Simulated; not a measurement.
# Collinear magnetic orders of NiH2O2

A self-consistent run ends on one state, which hangs on the start. Several orders of NiH2O2 are therefore started and their energies compared.

Method: PBEsol with U = 4.8 eV on Ni d; plane-wave spin-polarised DFT, collinear, default PAW files, self-consistent single point.

Most raw output is cut from this account.

### Step 1. The structure

Symmetry: P-3m1, No. 164, trigonal system. Conventional cell: a = 3.127 Å, b = 3.127 Å, c = 4.606 Å, α = 90.00°, β = 90.00°, γ = 120.00°. Nearest to Ni lie 6 O at 2.06 Å. Nearest to H lie 1 O at 1.10 Å. Nearest to O lie 1 H at 1.10 Å and 3 Ni at 2.06 Å. Farther neighbours and most contacts between anions are not listed.

Coordinates:

```cif
data_structure
_symmetry_space_group_name_H-M 'P-3m1'
_symmetry_Int_Tables_number 164
_cell_length_a 3.1268
_cell_length_b 3.1268
_cell_length_c 4.6060
_cell_angle_alpha 90.000
_cell_angle_beta 90.000
_cell_angle_gamma 120.000
_cell_volume 39.00
loop_
_atom_site_label
_atom_site_type_symbol
_atom_site_symmetry_multiplicity
_atom_site_Wyckoff_symbol
_atom_site_fract_x
_atom_site_fract_y
_atom_site_fract_z
_atom_site_occupancy
Ni1 Ni 1 a 0.00000 0.00000 0.00000 1
H1 H 2 d 0.33333 0.66667 0.45370 1
O1 O 2 d 0.33333 0.66667 0.21530 1
```

### Step 2. Order 1, typed as ferro +

The first start has every moment pointing the same way.

Contents of input.yaml:

```yaml
crystal:
  lattice:
    - [3.1268, 0.0, 0.0]
    - [-1.5634, 2.7078882326, 0.0]
    - [0.0, 0.0, 4.606]
  atoms:
    - { symbol: Ni, position: [0.0, 0.0, 0.0], spin: 2.0 }
    - { symbol: H, position: [0.3333333333, 0.6666666667, 0.4537] }
    - { symbol: H, position: [0.6666666667, 0.3333333333, 0.5463] }
    - { symbol: O, position: [0.3333333333, 0.6666666667, 0.2153] }
    - { symbol: O, position: [0.6666666667, 0.3333333333, 0.7847] }
magnetization:
  spin_polarized: true
kpoints:
  mp_grid: { grid: [10, 10, 6] }
hamiltonian:
  xc: pbesol
  hubbard:
    sites: [{ species: Ni, l: d, u_eff: 4.8 }]
    projectors: ortho-atomic
scf:
  occupations: { method: fermi_dirac, width: 0.1 }
checkpoint:
  write: ground.run
  compress: false
  write_wavefunctions: false
  write_every: 100000
```

The run is started by

```
dft run input.yaml --threads 4 --pin off --max-ram 8192MiB --backend cpu --events-out ev --progress --plain --runs-dir out
```

Elapsed: 2.7 s, on 4 threads of Arm Neoverse V1, shared host; peak memory 0.51 GiB; 9.6 s of CPU time.

Site moment by atom:

```
atom  site moment (μB)
 Ni1              1.67
  H2              0.00
  H3              0.00
  O4              0.07
  O5              0.07
```

The run ends ferromagnetic, with moments up to 1.67 μB.

### Step 3. Run 2 (antiferro q=(0,1/2,1/2) +−)

Wavevectors q are in fractions of the reciprocal vectors of the first cell as typed.

Opposed moments come next.

The shells start from the occupation matrices of the lowest run so far, in the hope that the orders share one orbital state.

This order needs a doubled cell of 10 atoms.

Contents of input.yaml:

```yaml
crystal:
  lattice:
    - [3.1268, 0.0, 0.0]
    - [-3.1268, 5.4157764652, 0.0]
    - [-1.5634, 2.7078882326, 4.606]
  atoms:
    - { symbol: Ni, position: [0.0, 0.0, 0.0], spin: 2.0 }
    - { symbol: Ni, position: [0.0, 0.5, 0.0], spin: -2.0 }
    - { symbol: H, position: [0.3333333333, 0.1064833333, 0.4537] }
    - { symbol: H, position: [0.3333333333, 0.6064833333, 0.4537] }
    - { symbol: H, position: [0.6666666667, 0.8935166666, 0.5463] }
    - { symbol: H, position: [0.6666666667, 0.3935166666, 0.5463] }
    - { symbol: O, position: [0.3333333333, 0.2256833334, 0.2153] }
    - { symbol: O, position: [0.3333333333, 0.7256833333, 0.2153] }
    - { symbol: O, position: [0.6666666667, 0.7743166666, 0.7847] }
    - { symbol: O, position: [0.6666666667, 0.2743166666, 0.7847] }
magnetization:
  spin_polarized: true
kpoints:
  mp_grid: { grid: [12, 6, 12] }
hamiltonian:
  xc: pbesol
  hubbard:
    occupation_matrices:
      a0_more:
        matrix:
          - [0.9965, 0.0, 0.0, 0.0, 0.0]
          - [0.0, 0.9976, 0.0, 0.0, -0.0009]
          - [0.0, 0.0, 0.9976, -0.0009, 0.0]
          - [0.0, 0.0, -0.0009, 0.9961, 0.0]
          - [0.0, -0.0009, 0.0, 0.0, 0.9961]
      a0_less:
        matrix:
          - [0.9938, 0.0, 0.0, 0.0, 0.0]
          - [0.0, 0.4745, 0.0, 0.0, -0.3982]
          - [0.0, 0.0, 0.4745, -0.3982, 0.0]
          - [0.0, 0.0, -0.3982, 0.6908, 0.0]
          - [0.0, -0.3982, 0.0, 0.0, 0.6908]
    sites:
      - { site: 0, l: d, u_eff: 4.8, starting_ns: [{ spin: up, occupation_matrix: a0_more }, { spin: down, occupation_matrix: a0_less }] }
      - { site: 1, l: d, u_eff: 4.8, starting_ns: [{ spin: up, occupation_matrix: a0_less }, { spin: down, occupation_matrix: a0_more }] }
    projectors: ortho-atomic
scf:
  occupations: { method: fermi_dirac, width: 0.1 }
  lower_state_search: "off"
checkpoint:
  write: ground.run
  compress: false
  write_wavefunctions: false
  write_every: 100000
```

It took 31 s on 4 threads; peak memory 1.6 GiB.

Site moment by atom:

```
atom  site moment (μB)
 Ni1              1.67
 Ni2             -1.67
  H3              0.00
  H4              0.00
  H5              0.00
  H6              0.00
  O7             -0.02
  O8              0.02
  O9             -0.02
 O10              0.02
```

The run ends antiferromagnetic, with moments up to 1.67 μB, 0.722 meV an atom below the first run in free energy.

### Step 4. Run 3 (antiferro q=(0,1/2,0) +−)

The density is converged from the given moments; the state reached depends on that start.

The shells start from the occupation matrices of the lowest run so far, in the hope that the orders share one orbital state.

The cell is doubled to 10 atoms to hold this order.

This run holds the same structure in another cell (c 5.567 → 4.606 Å, α 55.8 → 90.0°, β 106.3 → 90.0°).

Contents of input.yaml:

```yaml
crystal:
  lattice:
    - [3.1268, 0.0, 0.0]
    - [-3.1268, 5.4157764652, 0.0]
    - [0.0, 0.0, 4.606]
  atoms:
    - { symbol: Ni, position: [0.0, 0.0, 0.0], spin: 2.0 }
    - { symbol: Ni, position: [0.0, 0.5, 0.0], spin: -2.0 }
    - { symbol: H, position: [0.3333333333, 0.3333333334, 0.4537] }
    - { symbol: H, position: [0.3333333333, 0.8333333333, 0.4537] }
    - { symbol: H, position: [0.6666666667, 0.1666666666, 0.5463] }
    - { symbol: H, position: [0.6666666667, 0.6666666666, 0.5463] }
    - { symbol: O, position: [0.3333333333, 0.3333333334, 0.2153] }
    - { symbol: O, position: [0.3333333333, 0.8333333333, 0.2153] }
    - { symbol: O, position: [0.6666666667, 0.1666666666, 0.7847] }
    - { symbol: O, position: [0.6666666667, 0.6666666666, 0.7847] }
magnetization:
  spin_polarized: true
kpoints:
  mp_grid: { grid: [10, 5, 6] }
hamiltonian:
  xc: pbesol
  hubbard:
    occupation_matrices:
      a0_more:
        matrix:
          - [0.9965, 0.0, 0.0, -0.0001, 0.0]
          - [0.0, 0.9975, 0.0, 0.0, -0.0009]
          - [0.0, 0.0, 0.9974, -0.0012, 0.0]
          - [-0.0001, 0.0, -0.0012, 0.9957, 0.0]
          - [0.0, -0.0009, 0.0, 0.0, 0.996]
      a0_less:
        matrix:
          - [0.9938, 0.0, -0.0012, -0.0008, 0.0]
          - [0.0, 0.4733, 0.0, 0.0, -0.3984]
          - [-0.0012, 0.0, 0.4789, -0.3977, 0.0]
          - [-0.0008, 0.0, -0.3977, 0.6893, 0.0]
          - [0.0, -0.3984, 0.0, 0.0, 0.692]
    sites:
      - { site: 0, l: d, u_eff: 4.8, starting_ns: [{ spin: up, occupation_matrix: a0_more }, { spin: down, occupation_matrix: a0_less }] }
      - { site: 1, l: d, u_eff: 4.8, starting_ns: [{ spin: up, occupation_matrix: a0_less }, { spin: down, occupation_matrix: a0_more }] }
    projectors: ortho-atomic
scf:
  occupations: { method: fermi_dirac, width: 0.1 }
  lower_state_search: "off"
checkpoint:
  write: ground.run
  compress: false
  write_wavefunctions: false
  write_every: 100000
```

Run time: 14 s. Hardware: 4 threads; peak memory 0.91 GiB.

Site moment by atom:

```
atom  site moment (μB)
 Ni1              1.67
 Ni2             -1.67
  H3              0.00
  H4              0.00
  H5              0.00
  H6              0.00
  O7             -0.02
  O8              0.02
  O9              0.02
 O10             -0.02
```

The run ends antiferromagnetic, with moments up to 1.67 μB, 0.905 meV an atom below the first run in free energy.

### Step 5. Order 4, typed as antiferro q=(0,0,1/2) +−

The shells start from the occupation matrices of the lowest run so far, in the hope that the orders share one orbital state.

The cell is doubled to 10 atoms to hold this order.

This run holds the same structure in another cell (b 6.254 → 3.127 Å, c 4.606 → 9.212 Å).

Contents of input.yaml:

```yaml
crystal:
  lattice:
    - [3.1268, 0.0, 0.0]
    - [-1.5634, 2.7078882326, 0.0]
    - [0.0, 0.0, 9.212]
  atoms:
    - { symbol: Ni, position: [0.0, 0.0, 0.0], spin: 2.0 }
    - { symbol: Ni, position: [0.0, 0.0, 0.5], spin: -2.0 }
    - { symbol: H, position: [0.3333333333, 0.6666666667, 0.22685] }
    - { symbol: H, position: [0.3333333333, 0.6666666667, 0.72685] }
    - { symbol: H, position: [0.6666666667, 0.3333333333, 0.27315] }
    - { symbol: H, position: [0.6666666667, 0.3333333333, 0.77315] }
    - { symbol: O, position: [0.3333333333, 0.6666666667, 0.10765] }
    - { symbol: O, position: [0.3333333333, 0.6666666667, 0.60765] }
    - { symbol: O, position: [0.6666666667, 0.3333333333, 0.39235] }
    - { symbol: O, position: [0.6666666667, 0.3333333333, 0.89235] }
magnetization:
  spin_polarized: true
kpoints:
  mp_grid: { grid: [10, 10, 3] }
hamiltonian:
  xc: pbesol
  hubbard:
    occupation_matrices:
      a0_more:
        matrix:
          - [0.9965, 0.0, 0.0001, 0.0, 0.0]
          - [0.0, 0.9975, 0.0, 0.0, -0.001]
          - [0.0001, 0.0, 0.9974, -0.0011, 0.0]
          - [0.0, 0.0, -0.0011, 0.9957, 0.0]
          - [0.0, -0.001, 0.0, 0.0, 0.9959]
      a0_less:
        matrix:
          - [0.9939, 0.0, -0.0005, -0.0003, 0.0]
          - [0.0, 0.4744, 0.0, 0.0, -0.3983]
          - [-0.0005, 0.0, 0.4783, -0.3977, 0.0]
          - [-0.0003, 0.0, -0.3977, 0.6897, 0.0]
          - [0.0, -0.3983, 0.0, 0.0, 0.6915]
    sites:
      - { site: 0, l: d, u_eff: 4.8, starting_ns: [{ spin: up, occupation_matrix: a0_more }, { spin: down, occupation_matrix: a0_less }] }
      - { site: 1, l: d, u_eff: 4.8, starting_ns: [{ spin: up, occupation_matrix: a0_less }, { spin: down, occupation_matrix: a0_more }] }
    projectors: ortho-atomic
scf:
  occupations: { method: fermi_dirac, width: 0.1 }
  lower_state_search: "off"
checkpoint:
  write: ground.run
  compress: false
  write_wavefunctions: false
  write_every: 100000
```

It took 6.2 s on 4 threads; peak memory 0.83 GiB; 24 s of CPU time.

The run ends antiferromagnetic, with moments up to 1.67 μB, 0.526 meV an atom below the first run in free energy.

### Step 6. Run 5 (antiferro q=(0,1/2,1/2) +−)

The same order again, its shells started from the orbital state of the lowest run.

input.yaml, the sections that differ from step 5:

```yaml
crystal:
  lattice:
    - [3.1268, 0.0, 0.0]
    - [-3.1268, 5.4157764652, 0.0]
    - [-1.5634, 2.7078882326, 4.606]
  atoms:
    - { symbol: Ni, position: [0.0, 0.0, 0.0], spin: 2.0 }
    - { symbol: Ni, position: [0.0, 0.5, 0.0], spin: -2.0 }
    - { symbol: H, position: [0.3333333333, 0.1064833333, 0.4537] }
    - { symbol: H, position: [0.3333333333, 0.6064833333, 0.4537] }
    - { symbol: H, position: [0.6666666667, 0.8935166666, 0.5463] }
    - { symbol: H, position: [0.6666666667, 0.3935166666, 0.5463] }
    - { symbol: O, position: [0.3333333333, 0.2256833334, 0.2153] }
    - { symbol: O, position: [0.3333333333, 0.7256833333, 0.2153] }
    - { symbol: O, position: [0.6666666667, 0.7743166666, 0.7847] }
    - { symbol: O, position: [0.6666666667, 0.2743166666, 0.7847] }
kpoints:
  mp_grid: { grid: [12, 6, 12] }
# magnetization, hamiltonian, scf, checkpoint: as in step 5
```

Wall time 30 s (4 threads); peak memory 1.6 GiB; 2 min of CPU time.

The run ends antiferromagnetic, with moments up to 1.67 μB, 0.722 meV an atom below the first run in free energy.

It ends on the same state as the earlier run of this order.

### Step 7. Order 6, typed as ferro +

The same order again, its shells started from the orbital state of the lowest run.

Contents of input.yaml:

```yaml
crystal:
  lattice:
    - [3.1268, 0.0, 0.0]
    - [-1.5634, 2.7078882326, 0.0]
    - [0.0, 0.0, 4.606]
  atoms:
    - { symbol: Ni, position: [0.0, 0.0, 0.0], spin: 2.0 }
    - { symbol: H, position: [0.3333333333, 0.6666666667, 0.4537] }
    - { symbol: H, position: [0.6666666667, 0.3333333333, 0.5463] }
    - { symbol: O, position: [0.3333333333, 0.6666666667, 0.2153] }
    - { symbol: O, position: [0.6666666667, 0.3333333333, 0.7847] }
magnetization:
  spin_polarized: true
kpoints:
  mp_grid: { grid: [10, 10, 6] }
hamiltonian:
  xc: pbesol
  hubbard:
    occupation_matrices:
      a0_more:
        matrix:
          - [0.9965, 0.0, 0.0001, 0.0, 0.0]
          - [0.0, 0.9975, 0.0, 0.0, -0.001]
          - [0.0001, 0.0, 0.9974, -0.0011, 0.0]
          - [0.0, 0.0, -0.0011, 0.9957, 0.0]
          - [0.0, -0.001, 0.0, 0.0, 0.9959]
      a0_less:
        matrix:
          - [0.9939, 0.0, -0.0005, -0.0003, 0.0]
          - [0.0, 0.4744, 0.0, 0.0, -0.3983]
          - [-0.0005, 0.0, 0.4783, -0.3977, 0.0]
          - [-0.0003, 0.0, -0.3977, 0.6897, 0.0]
          - [0.0, -0.3983, 0.0, 0.0, 0.6915]
    sites:
      - { site: 0, l: d, u_eff: 4.8, starting_ns: [{ spin: up, occupation_matrix: a0_more }, { spin: down, occupation_matrix: a0_less }] }
    projectors: ortho-atomic
scf:
  occupations: { method: fermi_dirac, width: 0.1 }
  lower_state_search: "off"
checkpoint:
  write: ground.run
  compress: false
  write_wavefunctions: false
  write_every: 100000
```

Wall time 5.6 s (4 threads); peak memory 0.63 GiB; 21 s of CPU time.

The run ends ferromagnetic, with moments up to 1.67 μB.

It ends on the same state as the earlier run of this order.

### Step 8. Ranking

Lowest of the starts tried; no proof of the ground state. Ranking, by row:

```
               typed order        final state  order kept  energy over the lowest (meV an atom)  energy (meV a magnetic atom)  largest moment (μB)  net moment (μB a cell)  atoms
  antiferro q=(0,1/2,0) +-  antiferromagnetic         yes                                     0                             0                1.669                       0     10
antiferro q=(0,1/2,1/2) +-  antiferromagnetic         yes                                 0.183                         0.917                 1.67                       0     10
  antiferro q=(0,0,1/2) +-  antiferromagnetic         yes                                 0.379                         1.894                1.673                       0     10
                   ferro +      ferromagnetic         yes                                 0.905                         4.526                1.675                       2      5
```

### Step 9. Check by the couplings

Couplings from a run on the lowest state (constrained moments), the nearest shells, then any above a tenth of the largest J:

```
 pair  distance (Å)  mean J (meV)  range within the shell (meV)
Ni–Ni          3.13        -0.458                          0.22
Ni–Ni          4.61       0.00486                             0
Ni–Ni          5.42        0.0222                             0
Ni–Ni          5.57       -0.0115                             0
Ni–Ni          6.25        -0.318                         0.019
Ni–Ni          7.11       -0.0994                          0.19
Ni–Ni          7.77      -0.00148                             0
Ni–Ni          8.27       -3.9e-4                             0
```

With E = −Σ J e·e over ordered pairs, summed pair by pair out to 11.27 Å, the orders cost (meV a magnetic atom):

```
               typed order  self-consistent  from the couplings
  antiferro q=(0,1/2,0) +-              0.0                 0.0
antiferro q=(0,1/2,1/2) +-              0.9                 0.9
  antiferro q=(0,0,1/2) +-              1.9                 3.2
                   ferro +              4.5                 5.9
```

### Step 10. Outcome

| Property | Result |
| --- | --- |
| lowest state found | antiferromagnetic (typed antiferro q=(0,1/2,0) +−) |
| largest site moment in that state | 1.67 μB |
| net moment a cell in that state | 0 μB |
| next state | antiferromagnetic, 0.917 meV a magnetic atom higher |

What this shows: Of the runs that finished, the antiferromagnetic state from the start «antiferro q=(0,1/2,0) +−» lies lowest, with moments up to 1.67 μB, 0.92 meV a magnetic atom below the next, another antiferromagnetic state. The two lowest states lie so close that the mesh, the functional or spin–orbit coupling could swap them. The moments on Ni change by no more than 1 % between the orders, so they keep their size. A coupling run on the lowest state with moments reads a negative rotation (-7.1 meV a cell at q = (0.33, -0.33, -0.50) of its cell, a point of a coarse mesh), so another order, collinear or not, may lie lower; for orders in the ranking the self-consistent energies outweigh this reading. The couplings rank the orders as the self-consistent runs do; the largest miss is 1.38 meV, on an order at 4.53 meV.

**Limits.** The k meshes of the cells are not all equivalent, which blurs small differences. Only 4 distinct end states were reached, which is no proof of the ground state: further patterns and wavevectors are not in the ranking. The cell is a database entry; whether it is the phase that this substance takes at low temperature was not checked, so the results belong to this structure alone. The program's own search for lower states was off in the run that this rests on.

[Logs and program files are shortened in this print: banners, set-up blocks, solver, clock and traceback lines can be left out without a mark of their own.]

[Logs are printed without paths, hosts, clocks, repeated set-up lines and the standing remarks that a program may print on its own settings, such as how far it seeks lower states.]

[Hosts, paths, dates, database ids (printed as entryN), source tags and the programs' standing remarks are cut or masked in the printed files.]

[Where a cell is said to come from a database of computed structures, the database is the Materials Project.]
